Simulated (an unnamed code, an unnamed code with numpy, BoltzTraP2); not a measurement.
# NaI: band edges, effective masses and transport, part 3 of 3

Wanted: the gap, valleys, effective masses and constant-relaxation-time transport of NaI.

unnamed code; DFT LDA, scalar-relativistic, plane waves, PAW.

So far. Step 6 (Band mesh and path): The path shows an indirect gap of 2.49 eV (valence top between Γ and X, conduction bottom at Γ). The least direct gap is 2.52 eV. Step 9 (Curvature at the band edges): The refined gap is 2.494 eV, 4 meV under the value on the ground-state mesh, which misses an extremum. Spin–orbit coupling is left out, and with these heavy atoms it can move the edges and change the masses.

**10. Transport from the interpolated bands**

Boltzmann transport with one relaxation time: doping only moves the chemical potential, and τ drops out of the Seebeck and Hall coefficients.

This step: DFT LDA, scalar-relativistic, plane waves, PAW (unnamed code with numpy post-processing).

This step gave:

* hole density-of-states mass at 300 K: 3.95 m_e, all valleys
* electron density-of-states mass at 300 K: 0.263 m_e, all valleys; rough where light
* gap used: 2.494 eV

Rigid bands, constant relaxation time; rows that the mesh does not resolve are left out; y agrees with x. Transport, by row, the first 40 of 47 rows:

```tsv
T (K)	doping (cm^-3, + holes)	mu - E_VBM (eV)	S x (uV/K)	S z (uV/K)	sigma/tau x (1/(Ω m s))	sigma/tau z (1/(Ω m s))	kappa_e/tau x (W/(m K s))	kappa_e/tau z (W/(m K s))	S² sigma/tau x (W/(m K² s))	S² sigma/tau z (W/(m K² s))	R_H, B along z (cm³/C)	Lorenz number (1e-8 V²/K²)	conductivity mass (m_e)	minority/majority carriers	mean S with tau ~ 1/DOS (uV/K)
300	-1.00e21	3.463	-14.4	-8.9	6.05e19	4.48e19	4.63e14	3.30e14	1.25e10	3.56e9	-0.00565	2.52	0.51	1.30e-59	17.1
300	-3.00e20	3.014	-20.5	-19	2.37e19	2.05e19	1.73e14	1.49e14	9.99e9	7.40e9	-0.0202	2.42	0.373	1.50e-51	-6.4
300	-1.00e20	2.766	-39.1	-38	9.25e18	8.36e18	6.57e13	5.93e13	1.42e10	1.21e10	-0.062	2.37	0.315	6.70e-47	-19.8
300	-3.00e19	2.618	-80.6	-79.5	3.02e18	2.79e18	2.01e13	1.85e13	1.96e10	1.76e10	-0.208	2.21	0.287	6.80e-44	-50.8
300	-1.00e19	2.547	-143.4	-142.6	1.04e18	9.72e17	6.36e12	5.88e12	2.14e10	1.98e10	-0.624	2.03	0.277	3.30e-42	-105
300	-3.00e18	2.498	-232.5	-232	3.17e17	2.96e17	1.83e12	1.69e12	1.71e10	1.60e10	-2.08	1.91	0.272	7.00e-41	-187.9
300	-1.00e18	2.465	-322.5	-322	1.06e17	9.93e16	5.98e11	5.55e11	1.10e10	1.03e10	-6.25	1.87	0.271	7.70e-40	-275.3
300	-1.00e17	2.403	-518.7	-518.3	1.06e16	9.95e15	5.93e10	5.50e10	2.87e9	2.67e9	-62.5	1.85	0.271	8.50e-38	-470.2
300	1.00e17	0.1961	849.9	843	5.98e14	7.91e15	3.07e9	3.40e10	4.32e8	5.62e9	57.7	1.47	0.928	8.50e-38	830.8
300	1.00e18	0.1365	651.5	644.6	5.98e15	7.91e16	3.07e10	3.40e11	2.54e9	3.29e10	5.77	1.47	0.929	8.50e-40	632.4
300	3.00e18	0.108	556.9	549.9	1.79e16	2.37e17	9.23e10	1.02e12	5.56e9	7.17e10	1.92	1.47	0.929	9.40e-41	537.8
300	1.00e19	0.0765	453.4	446.2	5.97e16	7.90e17	3.08e11	3.41e12	1.23e10	1.57e11	0.576	1.48	0.929	8.40e-42	434.3
300	3.00e19	0.0471	359.4	351.6	1.79e17	2.37e18	9.30e11	1.03e13	2.31e10	2.93e11	0.192	1.49	0.931	8.90e-43	340.2
300	1.00e20	0.0122	258	248.2	5.93e17	7.85e18	3.17e12	3.53e13	3.95e10	4.84e11	0.0571	1.54	0.936	7.00e-44	238.4
300	3.00e20	-0.0274	169.4	155.4	1.78e18	2.31e19	1.01e13	1.14e14	5.10e10	5.58e11	0.0187	1.67	0.951	5.00e-45	147.6
300	1.00e21	-0.1032	85	67.2	6.30e18	7.07e19	4.08e13	4.32e14	4.55e10	3.19e11	0.0053	2.06	1.02	8.00e-47	57.9
600	-1.00e21	3.442	-35.3	-18.2	6.06e19	4.38e19	9.99e14	6.35e14	7.54e10	1.45e10	-0.00569	2.66	0.512	5.70e-30	25.8
600	-3.00e20	3.008	-41.2	-38	2.35e19	2.03e19	3.35e14	2.85e14	3.99e10	2.92e10	-0.0202	2.37	0.377	8.40e-26	-13.7
600	-1.00e20	2.757	-76.3	-74	9.09e18	8.18e18	1.21e14	1.08e14	5.30e10	4.48e10	-0.062	2.22	0.321	3.30e-23	-41.7
600	-3.00e19	2.6	-142.8	-140.7	2.93e18	2.70e18	3.57e13	3.23e13	5.98e10	5.34e10	-0.208	2.02	0.296	2.30e-21	-99.6
600	-1.00e19	2.511	-222.8	-220.9	1.00e18	9.28e17	1.15e13	1.05e13	4.98e10	4.53e10	-0.624	1.91	0.288	3.80e-20	-174.8
600	-3.00e18	2.437	-320.7	-319	3.04e17	2.82e17	3.41e12	3.10e12	3.13e10	2.87e10	-2.08	1.86	0.285	5.30e-19	-270.4
600	-1.00e18	2.377	-413.7	-412	1.02e17	9.43e16	1.13e12	1.03e12	1.74e10	1.60e10	-6.25	1.84	0.284	5.10e-18	-362.5
600	-1.00e17	2.256	-611.3	-609.7	1.02e16	9.45e15	1.13e11	1.03e11	3.81e9	3.51e9	-62.5	1.83	0.283	5.20e-16	-559.8
600	1.00e17	0.4367	926.3	903.9	6.18e14	7.24e15	6.45e9	5.98e10	5.30e8	5.92e9	54.6	1.43	0.997	5.30e-16	890.5
600	1.00e18	0.3176	727.9	705.5	6.18e15	7.24e16	6.45e10	5.98e11	3.28e9	3.61e10	5.46	1.43	0.997	5.30e-18	692.1
600	3.00e18	0.2607	633.3	610.9	1.86e16	2.17e17	1.93e11	1.79e12	7.44e9	8.11e10	1.82	1.43	0.997	5.80e-19	597.4
600	1.00e19	0.1981	529.6	507.1	6.18e16	7.24e17	6.46e11	5.99e12	1.73e10	1.86e11	0.546	1.43	0.997	5.20e-20	493.7
600	3.00e19	0.1404	435.1	412.5	1.86e17	2.17e18	1.94e12	1.80e13	3.51e10	3.69e11	0.182	1.44	0.999	5.70e-21	399.1
600	1.00e20	0.0748	332.1	309	6.20e17	7.18e18	6.56e12	6.08e13	6.84e10	6.86e11	0.0543	1.46	1	4.80e-22	295.5
600	3.00e20	0.0082	239.4	215.2	1.88e18	2.12e19	2.04e13	1.88e14	1.07e11	9.80e11	0.0179	1.53	1.02	4.40e-23	201.4
600	1.00e21	-0.0902	142.9	117.4	6.47e18	6.58e19	7.60e13	6.70e14	1.32e11	9.07e11	0.00525	1.74	1.07	2.00e-24	101.3
900	-3.00e20	2.997	-62.4	-56.7	2.32e19	1.98e19	4.90e14	4.00e14	9.03e10	6.38e10	-0.0203	2.31	0.383	4.20e-17	-22.2
900	-1.00e20	2.74	-109.7	-106	8.86e18	7.92e18	1.69e14	1.47e14	1.07e11	8.90e10	-0.062	2.1	0.33	3.50e-15	-64.4
900	-3.00e19	2.568	-188.5	-185.3	2.84e18	2.58e18	4.98e13	4.40e13	1.01e11	8.86e10	-0.208	1.93	0.307	1.10e-13	-137.8
900	-1.00e19	2.457	-274.4	-271.5	9.65e17	8.84e17	1.63e13	1.45e13	7.27e10	6.51e10	-0.625	1.86	0.3	1.30e-12	-221.1
900	-3.00e18	2.354	-374.9	-372	2.92e17	2.68e17	4.86e12	4.32e12	4.10e10	3.71e10	-2.08	1.83	0.298	1.70e-11	-320.5
900	-1.00e18	2.267	-468.6	-465.8	9.75e16	8.95e16	1.62e12	1.44e12	2.14e10	1.94e10	-6.25	1.82	0.297	1.60e-10	-413.8
900	-1.00e17	2.087	-666.6	-663.8	9.76e15	8.96e15	1.62e11	1.44e11	4.34e9	3.95e9	-62.5	1.82	0.297	1.60e-8	-611.6
900	1.00e17	0.6942	972.6	939.9	6.36e14	6.56e15	1.07e10	7.41e10	6.02e8	5.80e9	52.5	1.35	1.08	1.60e-8	921.9
```

Mean of the diagonal. Seebeck coefficient against p-type doping:

```tsv
p-type doping (cm^-3)	300 K (μV/K)	600 K (μV/K)	900 K (μV/K)
1.0e17	848	919	962
1.0e18	649	720	763
3.0e18	555	626	669
1.0e19	451	522	565
3.0e19	357	428	470
1.0e20	255	324	367
3.0e20	165	231	273
1.0e21	79.1	134	174
```

Density of states against energy, zero at the valence-band maximum; read off at these points:

```tsv
energy (eV)	density of states (states/eV/cell)
-1.50	4.53
-1.40	3.72
-1.30	3.79
-1.20	4.06
-1.10	6.08
-1.06	6.17
-1.00	5.89
-0.90	5.75
-0.80	3.88
-0.70	4.49
-0.60	6.20
-0.58	6.29
-0.50	4.12
-0.40	2.82
-0.30	2.19
-0.20	1.77
-0.10	1.44
0.00	0.248
0.10	0
0.20	0
0.30	0
0.40	0
0.50	0
0.60	0
0.70	0
0.80	0
0.90	0
1.00	0
1.10	0
1.20	0
1.30	0
1.40	0
1.50	0
1.60	0
1.70	0
1.80	0
1.90	0
2.00	0
2.10	0
2.20	0
2.30	0
2.40	0
2.50	0.009
2.60	0.046
2.70	0.065
2.80	0.0810
2.90	0.108
3.00	0.127
3.10	0.168
3.20	0.188
3.30	0.218
3.40	0.260
3.50	0.3
3.60	1.11
3.70	1.21
3.80	1.32
3.90	1.85
```

Settings: bands on 16×16×16 points, 2110 star functions (5 a point), sums on 105×105×144; no shift of the gap.

The thermal density-of-states mass of electrons, 0.26 mₑ, agrees with 0.26 mₑ from the curvature and the valley count.

**11. The same bands in BoltzTraP2**

BoltzTraP2 reads the same dense bands, as an independent check.

This step: DFT LDA, scalar-relativistic, plane waves, PAW; rigid bands, constant relaxation time (BoltzTraP2 26.3.1).

On the command line:

```
$ btp2 -vv -n 2 interpolate -m 5 -e -0.12 -E 0.12 boltztrap.boltztrap
$ btp2 -vv -n 2 integrate interpolation.bt2 300:1000:300
```

Numbers of over 12 decimals in the logs are rounded to 6 here.

The program printed:

```text
[... loader messages cut ...]
INFO    │ successfully loaded a VASP calculation
INFO    │ Fermi energy: 0.176738
INFO    │ Number of independent second-order linear response tensors: 2
INFO    │ Nvalence (before BANDANA) = 52.0
INFO    │ BANDANA output
INFO    │ 20 0.019603 0.072237 True
INFO    │ 21 0.032432 0.098392 True
INFO    │ 22 0.046175 0.098392 True
INFO    │ 23 0.047772 0.106970 True
INFO    │ 24 0.075765 0.110518 True
INFO    │ 25 0.096641 0.130910 True
INFO    │ 26 0.222564 0.302446 True
INFO    │ 27 0.260285 0.331903 True
INFO    │ Nvalence (after BANDANA chops off low and high lying bands) = 12.0
INFO    │ there are 349 irreducible k points in the input
INFO    │ 1745 irreducible k points have been requested
INFO    │ 16 unique rotations
INFO    │ 27920 total k points in the sphere
INFO    │ 1995 irreducible k points have been generated
INFO    │ the interpolation took 0.323 s
INFO    │ about to save the results to <dir>
INFO    │ saving the results took 0.0773 s
INFO    │ successfully loaded a BT2 calculation
INFO    │ Fermi energy: 0.176738
INFO    │ sucessfully loaded interpolation.bt2
INFO    │ rebuilding the bands took 0.818 s
INFO    │ computing the DOS took 0.36 s
INFO    │ smoothing the DOS took 0.000452 s
INFO    │ Temperatures: [300. 600. 900.]
INFO    │ Fermi level from DFT: 0.176738
INFO    │ Refined Fermi level: 0.176731
INFO    │ Intrinsic chemical potential for each T: [0.17673111 0.17673111 0.17673111]
INFO    │ Chemical potentials: [0.04582391 0.04629821 0.04677251 0.04724682 0.04772112 0.04819542
INFO    │  ...
INFO    │ computing the FD moments took 0.105 s
INFO    │ trace output file: interpolation.trace
INFO    │ conductivity/seebeck output file: interpolation.condtens
INFO    │ Hall coefficient output file: interpolation.halltens
INFO    │ JSON output file: interpolation.btj
```

It took 4.1 s on 2 threads of Intel Xeon 6975P-C (Granite Rapids), shared host; peak memory 1.1 GiB; 5.2 s of CPU time.

Resolved: 1.6 or more steps of the interpolation mesh to the thermal or Fermi wavevector, and some 400 points in the thermal shell; interpolated between the rows of .condtens and .halltens to the stated doping; y agrees with x. Transport, by row:

```tsv
T (K)	doping (cm^-3, + holes)	mu - E_VBM (eV)	S x (uV/K)	S z (uV/K)	sigma/tau x (1/(Ω m s))	sigma/tau z (1/(Ω m s))	kappa_e/tau x (W/(m K s))	kappa_e/tau z (W/(m K s))	R_H xyz, B along z (cm³/C)	resolved by the mesh
300	-1.00e21	3.463	-15.4	-8.9	6.08e19	4.49e19	4.60e14	3.30e14	-0.00561	yes
300	-3.00e20	3.014	-21.8	-19.5	2.36e19	2.06e19	1.74e14	1.49e14	-0.0203	yes
300	-1.00e20	2.766	-39.1	-38.3	9.31e18	8.40e18	6.53e13	5.92e13	-0.0616	yes
300	-3.00e19	2.619	-82	-81.3	3.02e18	2.81e18	2.00e13	1.85e13	-0.207	no
300	-1.00e19	2.547	-143.6	-141.7	1.02e18	9.61e17	6.44e12	5.97e12	-0.64	no
300	-1.00e18	2.464	-317.4	-320.8	1.05e17	9.77e16	6.11e11	5.51e11	-6.32	no
300	1.00e18	0.1368	650.6	643	5.97e15	7.95e16	3.08e10	3.43e11	5.77	yes
300	1.00e19	0.0768	452.6	444.7	5.96e16	7.95e17	3.10e11	3.45e12	0.576	yes
300	3.00e19	0.0473	358.7	350.3	1.78e17	2.38e18	9.34e11	1.04e13	0.192	yes
300	1.00e20	0.0124	257.5	247.2	5.92e17	7.88e18	3.18e12	3.56e13	0.0571	yes
300	3.00e20	-0.0273	169.1	154.8	1.78e18	2.31e19	1.01e13	1.14e14	0.0187	yes
300	1.00e21	-0.1033	85.1	67	6.28e18	7.05e19	4.08e13	4.32e14	0.00528	yes
600	-1.00e21	3.442	-35.3	-18.4	6.07e19	4.39e19	1.00e15	6.35e14	-0.00568	yes
600	-3.00e20	3.008	-41.2	-38.4	2.35e19	2.03e19	3.36e14	2.85e14	-0.0202	yes
600	-1.00e20	2.757	-76.4	-73.7	9.10e18	8.20e18	1.21e14	1.08e14	-0.0619	yes
600	-3.00e19	2.6	-143.5	-141	2.93e18	2.71e18	3.56e13	3.23e13	-0.208	yes
600	-1.00e19	2.511	-223.3	-221.1	9.96e17	9.27e17	1.16e13	1.06e13	-0.629	yes
600	-1.00e18	2.376	-413.3	-411.9	1.01e17	9.39e16	1.14e12	1.03e12	-6.31	yes
600	1.00e18	0.3178	727.6	704.9	6.17e15	7.25e16	6.38e10	6.00e11	5.46	yes
600	1.00e19	0.1983	529.4	506.6	6.17e16	7.25e17	6.45e11	6.01e12	0.546	yes
600	3.00e19	0.1405	435	412	1.85e17	2.17e18	1.94e12	1.81e13	0.182	yes
600	1.00e20	0.0749	331.9	308.5	6.19e17	7.19e18	6.57e12	6.10e13	0.0543	yes
600	3.00e20	0.0084	239.3	214.8	1.87e18	2.12e19	2.04e13	1.88e14	0.0179	yes
600	1.00e21	-0.0903	143	117.3	6.46e18	6.57e19	7.60e13	6.71e14	0.00525	yes
900	-1.00e21	3.414	-56.3	-28.1	6.05e19	4.24e19	1.56e15	9.03e14	-0.00574	yes
900	-3.00e20	2.997	-62.4	-56.9	2.32e19	1.98e19	4.90e14	4.00e14	-0.0203	yes
900	-1.00e20	2.74	-109.8	-105.8	8.87e18	7.94e18	1.69e14	1.47e14	-0.0619	yes
900	-3.00e19	2.568	-189	-185.3	2.83e18	2.59e18	4.97e13	4.40e13	-0.208	yes
900	-1.00e19	2.457	-274.9	-271.5	9.62e17	8.85e17	1.63e13	1.45e13	-0.627	yes
900	-1.00e18	2.267	-468.9	-465.8	9.71e16	8.95e16	1.62e12	1.44e12	-6.28	yes
900	1.00e18	0.5157	773.7	741.1	6.35e15	6.57e16	1.04e11	7.43e11	5.26	yes
900	1.00e19	0.3367	575.7	542.8	6.35e16	6.56e17	1.06e12	7.44e12	0.525	yes
900	3.00e19	0.2507	481.2	448.1	1.91e17	1.96e18	3.21e12	2.23e13	0.175	yes
900	1.00e20	0.1543	377.9	344.6	6.37e17	6.51e18	1.08e13	7.48e13	0.0524	yes
900	3.00e20	0.0604	284.6	250.5	1.92e18	1.92e19	3.32e13	2.27e14	0.0173	yes
900	1.00e21	-0.0641	186.1	150	6.51e18	5.98e19	1.21e14	7.66e14	0.0051	yes
```

Where its mesh resolves the carriers it lies within 2 µV/K of the own sums, in the mean over directions.

**12. Summary of results**

| Item | Value |
| --- | --- |
| gap | 2.494 eV, indirect |
| valence-band maximum | Γ–X at 0.27 |
| conduction-band minimum | Γ |
| electron masses (mₑ) | 0.254, 0.254, 0.267 |
| hole masses (mₑ) | 0.349, 2.76, 3.82 |
| hole valleys | 4 |
| Seebeck coefficient at 300 K, n-type 1e19 cm⁻³ (x, y, z) | -143, -143, -143 µV/K |
| Seebeck coefficient at 300 K, p-type 1e19 cm⁻³ (x, y, z) | 453, 453, 446 µV/K |

What this shows: NaI has an indirect gap of 2.49 eV at this level, from Γ–X at 0.27 to Γ, with conductivity masses of 0.26 mₑ (from the curvature) for electrons and 0.86 mₑ for holes. The conduction valley is nearly isotropic. At 1e20 cm⁻³ and 300 K the power factor over τ is larger for holes, by a factor of 14; equal relaxation times are assumed, which favours heavy bands. BoltzTraP2 and the finer own interpolation differ by 0 µV/K in the median over 32 shared points, 1 at most. Between 1e17 and 1e18 cm⁻³ the Seebeck coefficient of holes falls by 198 µV/K, the (k/e) ln 10 = 198 µV/K a decade of a non-degenerate gas. At 300 K and 1e18 cm⁻³ the holes give a Lorenz number of 1.47e-8 V²/K², against 1.86e-8 for one parabolic band: bands that are flat along one direction or narrow against kT pull it down (1.49e-8 in two dimensions). Semilocal functionals usually give gaps that are too small, and light masses that are too light along with them. Spin–orbit coupling is left out, which can shift and split bands of the heavier elements. A zone-centre mode is imaginary: this structure is unstable and would distort.

[Launcher and loader lines and one remark on files are left out of these logs.]

[Logs are printed without paths, hosts, clocks, repeated set-up lines and the standing remarks that a program may print on its own settings, such as how far it seeks lower states.]

[Hosts, paths, dates, database ids (printed as entryN), source tags and the programs' standing remarks are cut or masked in the printed files.]
